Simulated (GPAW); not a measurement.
# A GW run on NaCl (Fm-3m) in GPAW, with inputs changed

Aim: change inputs of a GW run on NaCl (Fm-3m) and see what moves.

Program: GPAW 26.7.0. Level of theory: PBE and many-body steps on it, plane waves. Results are calculated unless marked as measured.

The database entry behind the starting cell differs from later determinations by our own check (an axis about 0.4 % short against later determinations), so it need not match the best structure at ambient conditions.

### 1. The starting structure

The structure is cubic, space group Fm-3m (No. 225). Conventional cell: a = 5.620 Å, b = 5.620 Å, c = 5.620 Å, α = 90.00°, β = 90.00°, γ = 90.00°. Na has 6 Cl at 2.81 Å nearest. Nearest to Cl lie 6 Na at 2.81 Å. Farther neighbours and most contacts between anions are not listed.

Structure file:

```cif
data_structure
_symmetry_space_group_name_H-M 'Fm-3m'
_symmetry_Int_Tables_number 225
_cell_length_a 5.6200
_cell_length_b 5.6200
_cell_length_c 5.6200
_cell_angle_alpha 90.000
_cell_angle_beta 90.000
_cell_angle_gamma 90.000
_cell_volume 177.50
loop_
_atom_site_label
_atom_site_type_symbol
_atom_site_symmetry_multiplicity
_atom_site_Wyckoff_symbol
_atom_site_fract_x
_atom_site_fract_y
_atom_site_fract_z
_atom_site_occupancy
Na1 Na 4 a 0.00000 0.00000 0.00000 1
Cl1 Cl 4 b 0.50000 0.00000 0.00000 1
```

The cell and positions come from the Crystallography Open Database and are kept as given unless a step says otherwise.

### 2. Base

This step: GPAW 26.7.0; G0W0 on PBE, plane waves, PAW.

Now the one-shot GW correction: screening in the RPA, then the self-energy of the levels asked for.

Contents of run.py:

```python
import json
import numpy as np
from gpaw.mpi import world
from gpaw.response.g0w0 import G0W0

gw = G0W0('full.gpw',
    filename='gw',
    kpts=[0],
    bands=(5, 9),
    ecut=105,
    nbands=108,
    integrate_gamma='WS',
    ppa=True)
gw.calculate()
res = {mode: {k: v for k, v in r.items() if k != 'sigma_eskwn'}
       for mode, r in gw.all_results.items()}

if world.rank == 0:
    with open('result.json', 'w') as f:
        json.dump(res, f, default=lambda x: x.tolist())
```

Started as:

```console
$ mpirun -n 12 gpaw python run.py
```

Numbers of over 12 decimals in the logs are rounded to 6 here.

What it wrote:

```text
Using integrator: PointIntegrator
FrequencyGridDescriptor(from 0.000+0.000j to 0.000+27.211j eV, 2 points)
Nonperiodic BCs:  [False False False]
Using integrator: PointIntegrator
FrequencyGridDescriptor(from 0.000+0.000j to 0.000+27.211j eV, 2 points)
Nonperiodic BCs:  [False False False]
  ___  _ _ _
 |   || | | |
 | | || | | |
 |__ ||_____|
 |___|

BZ k-points: Symmetries present (total): 48

  [... matrices ...]
216 k-points: 6 x 6 x 6 Monkhorst-Pack grid + [1/12,1/12,1/12]
16 k-points in the irreducible part of the Brillouin zone
       k-points in crystal coordinates                weights
   0:     0.00000000    0.00000000    0.00000000          1/216
   1:     0.16666667    0.16666667    0.00000000          6/216
   2:     0.16666667    0.16666667    0.16666667          8/216
   3:     0.33333333    0.16666667    0.16666667         12/216
   4:     0.33333333    0.33333333   -0.33333333         12/216
   5:     0.33333333    0.33333333    0.00000000          6/216
   6:     0.33333333    0.33333333    0.16666667         24/216
   7:     0.33333333    0.33333333    0.33333333          8/216
   8:     0.50000000    0.33333333   -0.33333333         24/216
   9:     0.50000000    0.33333333   -0.16666667         12/216
          ...
  15:     0.50000000    0.50000000    0.50000000          4/216

Distributing spins, k-points and bands (1 x 1 x 4) over 12 processes
Number of blocks: 1

Quasi particle states:
k-points (IBZ indices): [0]
Band range: (5, 9)
  [... matrices ...]
Computational parameters:
Plane wave cut-off: 105 eV
Number of bands: 108
Coulomb cutoff: None
Broadening: 0.1 eV

fxc modes: GW
Kernel: RPA
Using Godby-Needs plasmon-pole approximation:
  Fitting energy: i*E0, E0 = 1.000 Hartree
Summing all q:

Calculating screened Coulomb potential
No Coulomb truncation
FrequencyGridDescriptor(from 0.000+0.000j to 0.000+27.211j eV, 2 points)
Removing empty qpoint cache files...

Calculating chi0 body with:
    Ground state adapter containing:
    Number of spins: 1
    Number of kpoints: 216
    Number of irreducible kpoints: 16
    Number of completely occupied states: 7
    Number of partially occupied states: 7
    Occupied states memory: 0.8544921875 M / cpu

    Linear response parametrization:
    q_c: [1.3877787807814457e-17, 1.3877787807814457e-17, 1.3877787807814457e-17]
    Number of frequency points: 2
    Planewave cutoff: 105.0
    Number of bands: 108
    Number of planewaves: 113
    Broadening (eta): 1e-06
    comm.size: 12
    kncomm.size: 12
    blockcomm.size: 1

    Memory estimate of potentially large arrays:
        chi0_wGG: 0.389679 M / cpu
Integrating chi0 body.

Symmetries of q_c:
    Direct symmetries (Uq -> q): 48
    Indirect symmetries (TUq -> q): 0
In total 48 allowed symmetries.

  [... matrices ...]
16 groups of equivalent kpoints. 92.592593% reduction.

Integral kind: response function
Integrating chi0 head and wings.

Symmetries of q_c:
    Direct symmetries (Uq -> q): 48
    Indirect symmetries (TUq -> q): 0
In total 48 allowed symmetries.

  [... matrices ...]
16 groups of equivalent kpoints. 92.592593% reduction.

Integral kind: response function wings

Calculating chi0 body with:
    Ground state adapter containing:
    Number of spins: 1
    Number of kpoints: 216
    Number of irreducible kpoints: 16
    Number of completely occupied states: 7
    Number of partially occupied states: 7
[... the further q-points ...]

Results:
f:      Occupation numbers
eps:     KS-eigenvalues [eV]
vxc:     KS vxc [eV]
exx:     Exact exchange [eV]
sigma:   Self-energies [eV]
dsigma:  Self-energy derivatives
Z:       Renormalization factors
qp:      QP-energies [eV]

k-point 0 (0): (0.000, 0.000, 0.000)                GW
band       f     eps     vxc     exx   sigma  dsigma       Z      qp
                                                                   GW
   5   1.000  -0.462 -16.808 -21.118   2.031  -0.223   0.818  -2.326
   6   1.000  -0.462 -16.808 -21.118   2.031  -0.223   0.818  -2.326
   7   0.000   4.697  -9.282  -5.316  -2.973  -0.151   0.869   5.559
   8   0.000  10.591  -8.493  -3.714  -3.261  -0.165   0.858  11.893
```

Wall time 33 s (12 MPI ranks of Arm Neoverse V1, shared host); peak memory 2.9 GiB; 6.6 min of CPU time.

Numbers from this step:

```
G0W0 gap on the points computed              : 7.885 eV
least direct G0W0 gap on the computed points : 7.885 eV
Z at the valence top                         : 0.8178
Z at the conduction bottom                   : 0.8689
starting gap on the mesh                     : 5.159 eV
k of the valence top                         : 0, 0, 0
k of the conduction bottom                   : 0, 0, 0
```

The gap on the mesh goes from 5.16 eV to 7.88 eV, a correction of +2.73 eV.

### 3. Fit frequency of the plasmon pole

run.py: that of step 2 with these lines changed.

```diff
@@ -9,6 +9,7 @@
     bands=(5, 9),
-    ecut=105,
-    nbands=108,
+    ecut=140,
+    nbands=166,
     integrate_gamma='WS',
-    ppa=True)
+    ppa=True,
+    E0=15.0)
 gw.calculate()
```

Started as:

```console
$ mpirun -n 12 gpaw python run.py
```

What it wrote:

```text
Using integrator: PointIntegrator
FrequencyGridDescriptor(from 0.000+0.000j to 0.000+15.000j eV, 2 points)
Nonperiodic BCs:  [False False False]
Using integrator: PointIntegrator
FrequencyGridDescriptor(from 0.000+0.000j to 0.000+15.000j eV, 2 points)
Nonperiodic BCs:  [False False False]
  ___  _ _ _
 |   || | | |
 | | || | | |
 |__ ||_____|
 |___|

BZ k-points: Symmetries present (total): 48

  [... matrices ...]
216 k-points: 6 x 6 x 6 Monkhorst-Pack grid + [1/12,1/12,1/12]
16 k-points in the irreducible part of the Brillouin zone
       k-points in crystal coordinates                weights
   0:     0.00000000    0.00000000    0.00000000          1/216
   1:     0.16666667    0.16666667    0.00000000          6/216
   2:     0.16666667    0.16666667    0.16666667          8/216
[...]
9:     0.50000000    0.33333333   -0.16666667         12/216
          ...
  15:     0.50000000    0.50000000    0.50000000          4/216

Distributing spins, k-points and bands (1 x 1 x 4) over 12 processes
Number of blocks: 1

Quasi particle states:
k-points (IBZ indices): [0]
Band range: (5, 9)
  [... matrices ...]
Computational parameters:
Plane wave cut-off: 140 eV
Number of bands: 166
Coulomb cutoff: None
Broadening: 0.1 eV

fxc modes: GW
Kernel: RPA
Using Godby-Needs plasmon-pole approximation:
  Fitting energy: i*E0, E0 = 0.551 Hartree
Summing all q:

Calculating screened Coulomb potential
No Coulomb truncation
FrequencyGridDescriptor(from 0.000+0.000j to 0.000+15.000j eV, 2 points)
Removing empty qpoint cache files...

Calculating chi0 body with:
    Ground state adapter containing:
    Number of spins: 1
    Number of kpoints: 216
    Number of irreducible kpoints: 16
    Number of completely occupied states: 7
    Number of partially occupied states: 7
    Occupied states memory: 0.8544921875 M / cpu

    Linear response parametrization:
    q_c: [1.3877787807814457e-17, 1.3877787807814457e-17, 1.3877787807814457e-17]
    Number of frequency points: 2
    Planewave cutoff: 140.0
    Number of bands: 166
    Number of planewaves: 169
    Broadening (eta): 1e-06
    comm.size: 12
    kncomm.size: 12
    blockcomm.size: 1

    Memory estimate of potentially large arrays:
        chi0_wGG: 0.871613 M / cpu
Integrating chi0 body.

Symmetries of q_c:
    Direct symmetries (Uq -> q): 48
    Indirect symmetries (TUq -> q): 0
In total 48 allowed symmetries.

  [... matrices ...]
16 groups of equivalent kpoints. 92.592593% reduction.

Integral kind: response function
Integrating chi0 head and wings.

Symmetries of q_c:
    Direct symmetries (Uq -> q): 48
    Indirect symmetries (TUq -> q): 0
In total 48 allowed symmetries.

  [... matrices ...]
16 groups of equivalent kpoints. 92.592593% reduction.

Integral kind: response function wings

Calculating chi0 body with:
    Ground state adapter containing:
    Number of spins: 1
    Number of kpoints: 216
    Number of irreducible kpoints: 16
    Number of completely occupied states: 7
    Number of partially occupied states: 7
[... the further q-points ...]

Results:
f:      Occupation numbers
eps:     KS-eigenvalues [eV]
vxc:     KS vxc [eV]
exx:     Exact exchange [eV]
sigma:   Self-energies [eV]
dsigma:  Self-energy derivatives
Z:       Renormalization factors
qp:      QP-energies [eV]

k-point 0 (0): (0.000, 0.000, 0.000)                GW
band       f     eps     vxc     exx   sigma  dsigma       Z      qp
                                                                   GW
   5   1.000  -0.462 -16.808 -21.118   1.948  -0.243   0.804  -2.362
   6   1.000  -0.462 -16.808 -21.118   1.948  -0.243   0.804  -2.362
   7   0.000   4.697  -9.282  -5.316  -2.971  -0.162   0.860   5.553
   8   0.000  10.591  -8.493  -3.714  -3.259  -0.189   0.841  11.869
```

It took 63 s on 12 MPI ranks; peak memory 3.1 GiB.

Numbers from this step:

```yaml
g0w0_gap_on_the_points_computed: 7.914 eV
least_direct_g0w0_gap_on_the_computed_points: 7.914 eV
z_at_the_valence_top: 0.8042
z_at_the_conduction_bottom: 0.8604
starting_gap_on_the_mesh: 5.159 eV
k_of_the_valence_top: 0, 0, 0
k_of_the_conduction_bottom: 0, 0, 0
```

Against G0W0 in GPAW (6×6×6 mesh, 108 bands, screening to 105 eV, Godby-Needs plasmon pole), the gap moves by +0.030 eV.

### 4. Point outside the list

run.py: that of step 3 with these lines changed.

```diff
@@ -7,3 +7,3 @@
     filename='gw',
-    kpts=[0],
+    kpts=[21],
     bands=(5, 9),
@@ -12,4 +12,3 @@
     integrate_gamma='WS',
-    ppa=True,
-    E0=15.0)
+    ppa=True)
 gw.calculate()
```

Started as:

```console
$ mpirun -n 12 gpaw python run.py
```

What it wrote:

```text
Using integrator: PointIntegrator
FrequencyGridDescriptor(from 0.000+0.000j to 0.000+27.211j eV, 2 points)
Nonperiodic BCs:  [False False False]
Using integrator: PointIntegrator
FrequencyGridDescriptor(from 0.000+0.000j to 0.000+27.211j eV, 2 points)
Nonperiodic BCs:  [False False False]
  ___  _ _ _
 |   || | | |
 | | || | | |
 |__ ||_____|
 |___|

--- the script ended with ---
IndexError: index 21 is out of bounds for axis 0 with size 16
```

Run time: 13 s. Hardware: 12 MPI ranks; peak memory 1.6 GiB.

The run stopped with an error after 13 s.

The program's words: IndexError: index 21 is out of bounds for axis 0 with size 16

The fault put into this input: point outside the list.

### 5. The runs together

Times are wall times on 12 MPI ranks of Arm Neoverse V1, shared host. The host was busy with other work, so they are no guide to cost.

```tsv
run	mesh	bands	screening cutoff (eV)	DFT gap (eV)	gap on the mesh (eV)	direct (eV)	time
base	6×6×6	108	105	5.159	7.885	7.885	33 s
fit frequency of the plasmon pole	6×6×6	166	140	5.159	7.914	7.914	63 s
```

### 6. Outcome

```yaml
base: 7.885 eV
fit_frequency_of_the_plasmon_pole: 7.914 eV
known_limits: not at the basis limit
```

In words: Fit frequency of the plasmon pole: +0.030 eV against base (keys changed: ecut_chi, nbands and E0; the shift is their joint effect). Bands and cutoff are finite, so the gap is not at the basis limit. The miss can reach some tenths of an eV and take either sign; the mesh is an error of its own. These stock PAW sets were not made for GW. In the G0W0 runs levels were corrected at 1 k point alone, so a gap called «on the mesh» is the least over those, and an edge elsewhere would be missed.

[Paths, hosts, dates, memory and timing lines, banners, echoed tables and standing remarks are left out of the program output.]

[Logs are printed without paths, hosts, clocks, repeated set-up lines and the standing remarks that a program may print on its own settings, such as how far it seeks lower states.]

[Runs of the session that timed out or met a known fault of the program may be left out.]

[Hosts, paths, dates, database ids (printed as entryN), source tags and the programs' standing remarks are cut or masked in the printed files.]
